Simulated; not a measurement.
## PdS2 (Pbca) as a reference phase

Wanted: PdS2 (Pbca) at rest, in the settings of the defect cells.

Calculated with an electronic-structure code; plane-wave PAW DFT, r2SCAN; relaxation of a reference phase for chemical potentials; PAW set soft_1.

## (1) The structure

It takes space group Pbca (No. 61, orthorhombic). Conventional cell: a = 5.483 Å, b = 5.565 Å, c = 7.880 Å, α = 90.00°, β = 90.00°, γ = 90.00°. Nearest to Pd lie 4 S at 2.33 to 2.34 Å. Nearest to S lie 1 S at 2.09 Å and 2 Pd at 2.33 to 2.34 Å. Farther neighbours and most contacts between anions are not listed.

## (2) Reference phase

Cell and atoms are relaxed together, until forces and stress fall under their thresholds.

Input file r2scan/input.yaml:

```yaml
crystal:
  lattice:
    - [5.4829709, 0.0, 0.0]
    - [0.0, 5.5653631, 0.0]
    - [0.0, 0.0, 7.8802186]
  atoms:
    - { symbol: Pd, position: [0.5, 0.0, 0.5] }
    - { symbol: Pd, position: [0.0, 0.5, 0.5] }
    - { symbol: Pd, position: [0.5, 0.5, 0.0] }
    - { symbol: Pd, position: [0.0, 0.0, 0.0] }
    - { symbol: S, position: [0.60477143, 0.11041335, 0.078296] }
    - { symbol: S, position: [0.10477143, 0.38958665, 0.921704] }
    - { symbol: S, position: [0.39522857, 0.61041335, 0.421704] }
    - { symbol: S, position: [0.89522857, 0.88958665, 0.578296] }
    - { symbol: S, position: [0.10477143, 0.11041335, 0.421704] }
    - { symbol: S, position: [0.60477143, 0.38958665, 0.578296] }
    - { symbol: S, position: [0.89522857, 0.61041335, 0.078296] }
    - { symbol: S, position: [0.39522857, 0.88958665, 0.921704] }
basis:
  ecutwfc: 500
  xc_grid: 2
hamiltonian:
  xc: r2scan
  pseudopotentials: { kind: paw, paw: { folder: soft_1 } }
kpoints:
  mp_grid: { grid: [5, 5, 4] }
scf:
  occupations: { method: fermi_dirac, width: 0.01 }
  max_iter: 150
output:
  forces: true
  stress: true
relax:
  f_tol: 0.01
  max_steps: 60
  cell: {}
checkpoint:
  write: "../r2scan.run"
  compress: false
  write_wavefunctions: false
  write_every: 100000
```

Run with:

```console
$ dft run input.yaml --threads 4 --pin off --max-ram 6594MiB --backend cpu --events-out ev --progress --plain --runs-dir out
```

Numbers of over 12 decimals in the logs are rounded to 6 here.

Output:

```text
[... repeated set-up lines and file paths are left out, and long positions are rounded to six places ...]
Engine: dft, aarch64-unknown-linux-gnu
Pseudopotentials: kind: paw
Pseudopotential: Pd, paw, valence charge 18, recommended cutoff 500 eV (meta_gga), soft_1/Pd.paw
Pseudopotential: S, paw, valence charge 6, recommended cutoff 500 eV (meta_gga), soft_1/S.paw
Functional definition: r2SCAN
  parameter k0 = 0.174
  parameter k1 = 0.065
  parameter a1 = 4.9479
  exchange = r2scan_x(k0 = k0, k1 = k1, a1 = a1)
  correlation = r2scan_c
Crystal: 12 atoms, lattice volume = 240.463 Å³
Basis set: ecut = 500 eV, 6115 PW (Γ), exchange–correlation on 80×90×120 points (8 copies of the dense FFT grid, shifted against one another)
Bands: 72, of which v1, the nominal top of the filled ones, is band 60 counted from 1 (59 counted from 0)
Symmetry: 8 space group operations
Space group: Pbca (ITA 61), of the structure as read, at distance tolerance 6.2e-5 Å
k-points: 27 of 100
Non-local potential: Pd, projectors of the file, l = 0: 2, l = 1: 2, l = 2: 2, l = 3: 1
Non-local potential: S, projectors of the file, l = 0: 2, l = 1: 2, l = 2: 1
PAW form: soft (Blöchl's): semilocal exchange-correlation on the pseudo side does not see the compensation charge
PAW frozen core: Pd, regenerated for the run's functional (the file was generated under x = pbe(κ = 0.804, μ = 0.219515), c = pbe(β = 0.066725))
PAW frozen core: S, regenerated for the run's functional (the file was generated under x = pbe(κ = 0.804, μ = 0.219515), c = pbe(β = 0.066725))
PAW one-centre angular grid: Pd, 590 points (default); XC on 160 Gauss nodes
PAW one-centre angular grid: S, 302 points (default); XC on 160 Gauss nodes
Initial density: superposition of atomic densities (chi_scale 0.1, normalization cell, long waves kept (reshape's long-wave potential 0.00 eV rms))
Initial wavefunctions: pseudopotential atomic-orbital guess
Functional: x = r2scan, c = r2scan; τ floored in thin density (d = 2e-4 eV/Å³)
SCF iter   1: F=—  HF=-35197.221557 eV  |F-HF|=—  |Δ(HF+E_count)|=         —  Δρ=9.57e-2  dr2=2.34e1  dr2_τ=8.32e-1  ethr=3.10e-3  ⟨swp⟩=7.3  Hψ=8403  notcnv=0
preconditioner: auto → Resta (q_TF=auto, 2.430 Å⁻¹)  ε∞=7.9  [insulator: Δε(μ)=0.680 eV  Ē_g=8.577 eV  σ=0.010 eV  W_gap=1.00  n_scr=58 (ndim 8)  ℏωp=22.5 eV  f_vac=0.015  D(μ)=0.00/eV (n_scr^D=0)  ε∞_Penn≈7.9]
SCF iter   2: F=—  HF=-35193.858668 eV  |F-HF|=—  |Δ(HF+E_count)|=    3.36e0  Δρ=3.67e-2  dr2=1.87e0  dr2_τ=7.25e-1  ethr=3.10e-3  ⟨swp⟩=3.0  Hψ=4316  notcnv=0  defer=120
SCF iter   3: F=—  HF=-35193.673891 eV  |F-HF|=—  |Δ(HF+E_count)|=   1.85e-1  Δρ=1.87e-2  dr2=3.64e-1  dr2_τ=1.43e-2  ethr=1.56e-3  ⟨swp⟩=2.7  Hψ=3144  notcnv=0  defer=35
automatic band count: iteration 3 solves 69 bands in place of 72: the levels show a gap, and the empty bands left out lie too high to hold charge; the band table lists the bands solved (type scf.n_extra_bands for more)
SCF iter   4: F=—  HF=-35193.693110 eV  |F-HF|=—  |Δ(HF+E_count)|=   1.92e-2  Δρ=2.97e-3  dr2=1.30e-2  dr2_τ=1.74e-3  ethr=3.04e-4  ⟨swp⟩=3.0  Hψ=3248  notcnv=0  defer=35
SCF iter   5: F=—  HF=-35193.696227 eV  |F-HF|=—  |Δ(HF+E_count)|=   3.12e-3  Δρ=6.60e-4  dr2=1.17e-3  dr2_τ=3.06e-5  ethr=1.09e-5  ⟨swp⟩=3.2  Hψ=3542  notcnv=0  defer=35
SCF iter   6: F=—  HF=-35193.696938 eV  |F-HF|=—  |Δ(HF+E_count)|=   7.11e-4  Δρ=1.58e-4  dr2=7.24e-5  dr2_τ=3.75e-6  ethr=9.76e-7  ⟨swp⟩=2.0  Hψ=3105  notcnv=0  defer=35
SCF iter   7: F=—  HF=-35193.696835 eV  |F-HF|=—  |Δ(HF+E_count)|=   1.03e-4  Δρ=2.49e-5  dr2=1.63e-6  dr2_τ=1.84e-7  ethr=6.03e-8  ⟨swp⟩=2.0  Hψ=2851  notcnv=0  defer=35
SCF iter   8: F=—  HF=-35193.696835 eV  |F-HF|=—  |Δ(HF+E_count)|=   6.64e-7  Δρ=7.08e-6  dr2=1.31e-7  dr2_τ=7.05e-9  ethr=1.36e-9  ⟨swp⟩=2.0  Hψ=3016  notcnv=0  defer=35
SCF iter   9: F=-35193.696836 eV  HF=-35193.696836 eV  |F-HF|=8.73e-10  |Δ(HF+E_count)|=   3.40e-8  Δρ=1.24e-6  dr2=3.94e-9  dr2_τ=1.93e-10  ethr=8.33e-11  ⟨swp⟩=5.0  Hψ=6553  notcnv=0
SCF 1 converged in 9 iterations: F = -35193.696836 eV  dr2 = 3.94e-9
  greatest PAW one-centre occupation: 1.000 electrons in one spin orbital (limit 2), on the Pd atom at site 3 (counted from 0), in its partial waves of l = 0
relax step   1: F+E_penalty+E_count = -35193.69683553 eV  Δ(F+E_penalty+E_count) = +0.000e0 eV  max|allowed force component| = 6.189e-2 eV/Å  Δτ_max = 0.0000 Å  P = +0.332 GPa  Ω = 240.463 Å³  (9 SCF iters, dr2 threshold 1.00e-7 eV, accepted)
[... the SCF cycles and remarks between the steps are left out from here to the last step ...]
relax step   2: F+E_penalty+E_count = -35193.69788880 eV  Δ(F+E_penalty+E_count) = -1.053e-3 eV  max|allowed force component| = 2.237e-2 eV/Å  Δτ_max = 0.0019 Å  P = +0.061 GPa  Ω = 240.907 Å³  energy of the carried Pulay correction = -1.880e-4 eV  (5 SCF iters, dr2 threshold 5.72e-7 eV, accepted)
relax step   3: F+E_penalty+E_count = -35193.69803203 eV  Δ(F+E_penalty+E_count) = -1.432e-4 eV  max|allowed force component| = 3.539e-3 eV/Å  Δτ_max = 0.0021 Å  P = -0.016 GPa  Ω = 240.920 Å³  energy of the carried Pulay correction = -1.935e-4 eV  (5 SCF iters, dr2 threshold 3.13e-8 eV, accepted)
relax step   4: F+E_penalty+E_count = -35193.69804212 eV  Δ(F+E_penalty+E_count) = -1.009e-5 eV  max|allowed force component| = 3.816e-4 eV/Å  Δτ_max = 0.0006 Å  P = -0.005 GPa  Ω = 240.961 Å³  energy of the carried Pulay correction = -2.108e-4 eV  (5 SCF iters, dr2 threshold 7.57e-9 eV, accepted)
Initial wavefunctions: pseudopotential atomic-orbital guess (no wavefunctions were taken with the density)
iter 1 solved again at ethr=1.11e-6 eV; its pass at ethr=3.10e-3 eV (dr2=1.33e-3 eV) is discarded
SCF iter   1: F=—  HF=-35193.698346 eV  |F-HF|=—  |Δ(HF+E_count)|=         —  Δρ=3.43e-5  dr2=8.67e-8  dr2_τ=3.58e-8  ethr=1.11e-6  ⟨swp⟩=4.6  Hψ=15080  notcnv=0
eigensolver tolerance schedule: the retry pair's looser diagonalisation over-reported the residual by 15297.28 of it (diagonalisation noise at an unbounded share of the residual, at the tolerance the schedule requests for it); [...]
SCF iter   2: F=—  HF=-35193.698232 eV  |F-HF|=—  |Δ(HF+E_count)|=   1.13e-4  Δρ=1.73e-5  dr2=2.46e-8  dr2_τ=2.28e-7  ethr=7.23e-11  ⟨swp⟩=4.0  Hψ=5330  notcnv=0
SCF iter   3: F=—  HF=-35193.698234 eV  |F-HF|=—  |Δ(HF+E_count)|=   1.95e-6  Δρ=7.29e-6  dr2=4.92e-9  dr2_τ=4.04e-8  ethr=2.05e-11  ⟨swp⟩=2.0  Hψ=2948  notcnv=0
SCF iter   4: F=—  HF=-35193.698234 eV  |F-HF|=—  |Δ(HF+E_count)|=   4.23e-7  Δρ=7.16e-7  dr2=1.43e-9  dr2_τ=1.60e-10  ethr=4.10e-12  ⟨swp⟩=2.0  Hψ=3132  notcnv=0
SCF iter   5: F=-35193.698234 eV  HF=-35193.698234 eV  |F-HF|=1.53e-10  |Δ(HF+E_count)|=  1.67e-10  Δρ=2.10e-7  dr2=8.15e-11  dr2_τ=1.22e-11  ethr=1.00e-12  ⟨swp⟩=4.0  Hψ=8224  notcnv=0
SCF 5 converged in 5 iterations: F = -35193.698234 eV  dr2 = 8.15e-11
relax step   5: F+E_penalty+E_count = -35193.69823449 eV  Δ(F+E_penalty+E_count) = -1.924e-4 eV  max|allowed force component| = 3.855e-4 eV/Å  Δτ_max = 0.0000 Å  P = -0.004 GPa  Ω = 240.961 Å³  stress off target by 7.83e-3 GPa  SCF on the basis re-selected at this cell (its energy is not comparable with the rows above)  (5 SCF iters)
basis re-selected at this cell: Δ(F+E_penalty+E_count) = -1.924e-4 eV, ΔP = +0.000 GPa vs the last step (what re-selecting the basis moved, of the pressure what is left beyond the Pulay correction that the steps carried, after the strain that the cell walked [...]
SCF converged after 5 iterations
Free energy (F): -35193.698234 eV
Harris-Foulkes:  -35193.698234 eV  (|F-HF|=1.53e-10)
Internal energy: -35193.698234 eV  (E = F + TS)
E sigma→0 (E₀):  -35193.698234 eV
Fermi energy:    8.952127 eV
--- Per-component energies (eV) ---
  E_band       = -1418.186205
  E_kinetic    = 2639.687434
  E_local      = -13658.971160  (includes V_loc(G=0)·N_el)
  E_nonlocal   = 1756.394307
  E_hartree    = 5547.406815
  E_xc         = -1189.685588
  E_vxc        = -1470.067332  (∫ρ·V_xc dr)
  E_paw        = -20265.784665  (= ΣΔE_a)
  E_vpaw       = -1872.432919  (= ΣTr[D̂ρ^β])
  E_aug_tail   = 0.000609  (compensation charges beyond the density's cutoff)
  E_vtau       = 92.389157  (kinetic-family band-sum trace: ∫τ·v_τ [+ j·A + Jᵃ·Aᵃ] dr)
  E_ewald      = -10020.059519
  E_core_change = -2.686467  (= ΣΔE_core)
  E_smearing   = -0.000000  (= −TS)
  E_closure    = -0.000000  (closes the sum)
  Σ components = -35193.698234   (vs F -35193.698234, Δ=0.00e0)
--- Forces (eV/Å), atoms counted from 1 ---
  atom   1  Pd     0.00000000     0.00000000     0.00000000
  atom   2  Pd    -0.00000000     0.00000000     0.00000000
  atom   3  Pd     0.00000000    -0.00000000    -0.00000000
  atom   4  Pd     0.00000000    -0.00000000    -0.00000000
  atom   5  S      0.00019156     0.00018642    -0.00038553
  atom   6  S      0.00019156    -0.00018642     0.00038553
  atom   7  S     -0.00019156     0.00018642     0.00038553
  atom   8  S     -0.00019156    -0.00018642    -0.00038553
  atom   9  S      0.00019156     0.00018642     0.00038553
  atom  10  S      0.00019156    -0.00018642    -0.00038553
  atom  11  S     -0.00019156     0.00018642    -0.00038553
  atom  12  S     -0.00019156    -0.00018642     0.00038553
  max |Σ_I F_I| component: 1.39e-17 eV/Å
--- Stress (GPa, compression-positive) ---
       -0.003549       0.000000      -0.000000
        0.000000      -0.007830      -0.000000
       -0.000000      -0.000000      -0.001019
  P = ⅓ Tr σ = -0.0041 GPa (-0.041 kbar)
--- Relaxed structure (4 steps of the walk, 4 accepted, 1 SCFs on fresh bases) ---
  F+E_penalty+E_count = -35193.69823449 eV   max|allowed force component| = 3.855e-4 eV/Å   (the final SCF, on the basis selected at the relaxed cell)
  cell:  # Å, volume = 240.9611 Å³
    - [5.482983, 0, 0]
    - [0, 5.571526, 6.393106647657772e-19]
    - [0, 9.05225355676369e-19, 7.887800]
  atoms:
    - { symbol: Pd, position: [0.500000, 0, 0.5] }
    - { symbol: Pd, position: [0, 0.500000, 0.5] }
    - { symbol: Pd, position: [0.500000, 0.500000, 0] }
    - { symbol: Pd, position: [0, 0, 0] }
    - { symbol: S, position: [0.604753, 0.110560, 0.078701] }
    - { symbol: S, position: [0.104753, 0.389440, 0.921299] }
    - { symbol: S, position: [0.395247, 0.610560, 0.421299] }
    - { symbol: S, position: [0.895247, 0.889440, 0.578701] }
    - { symbol: S, position: [0.104753, 0.110560, 0.421299] }
    - { symbol: S, position: [0.604753, 0.389440, 0.578701] }
    - { symbol: S, position: [0.895247, 0.610560, 0.078701] }
    - { symbol: S, position: [0.395247, 0.889440, 0.921299] }
```

It took 60 s on 4 threads of Arm Neoverse V2, shared host; peak memory 0.94 GiB.

Step by step:

```csv
step,energy less that of the first step (eV),largest force component (eV/Å),pressure (GPa),volume (Å³)
1,0.0000,0.0619,0.33,240.46
2,-0.0011,0.0224,0.06,240.91
3,-0.0012,0.0035,-0.02,240.92
4,-0.0012,0.0004,0.00,240.96
5*,-0.0014,0.0004,0.00,240.96
```

Relaxation steps marked * repeat the geometry before them on a plane-wave basis chosen anew for their cell, so energy and pressure can jump there.

Forces are held to the 8 operations that the run works with; a distortion that breaks them can't arise in this run.

```csv
"conventional cell, symmetrised",before,after,change
a (Å),5.483,5.483,+0.0 %
b (Å),5.565,5.572,+0.1 %
c (Å),7.880,7.888,+0.1 %
volume (Å³/atom),20.04,20.08,+0.2 %
```

Final coordinates:

```xyz
12
Lattice="5.4830 0.0000 0.0000 0.0000 5.5715 0.0000 0.0000 0.0000 7.8878" Properties=species:S:1:pos:R:3 pbc="T T T"
Pd    2.7415    0.0000    3.9439
Pd    0.0000    2.7858    3.9439
Pd    2.7415    2.7858    0.0000
Pd    0.0000    0.0000    0.0000
S     3.3159    0.6160    0.6208
S     0.5744    2.1698    7.2670
S     2.1671    3.4017    3.3231
S     4.9086    4.9555    4.5647
S     0.5744    0.6160    3.3231
S     3.3159    2.1698    4.5647
S     4.9086    3.4017    0.6208
S     2.1671    4.9555    7.2670
```

Numbers from this step:

```yaml
energy_per_atom_on_the_program_s_zero: -2932.8082 eV
```

## (3) Summary of results

```yaml
formation_energy_from_pd_fcc_and_s_pnnm: -0.355 eV/atom
volume_per_atom_start_and_end: 20.04 and 20.08 Å³
cell_vectors_at_the_end_lengths: 5.483, 5.572, 7.888 Å
```

In words: The cell grew by 0.2 % in volume. The energy per atom is on the program's own zero and has a meaning only in differences between runs alike.

[Logs are printed without paths, hosts, clocks, repeated set-up lines and the standing remarks that a program may print on its own settings, such as how far it seeks lower states.]

[Elemental Th, Pa, Ac and Ra were run at their measured lattice, without relaxation.]

[Hosts, paths, dates, database ids (printed as entryN), source tags and the programs' standing remarks are cut or masked in the printed files.]
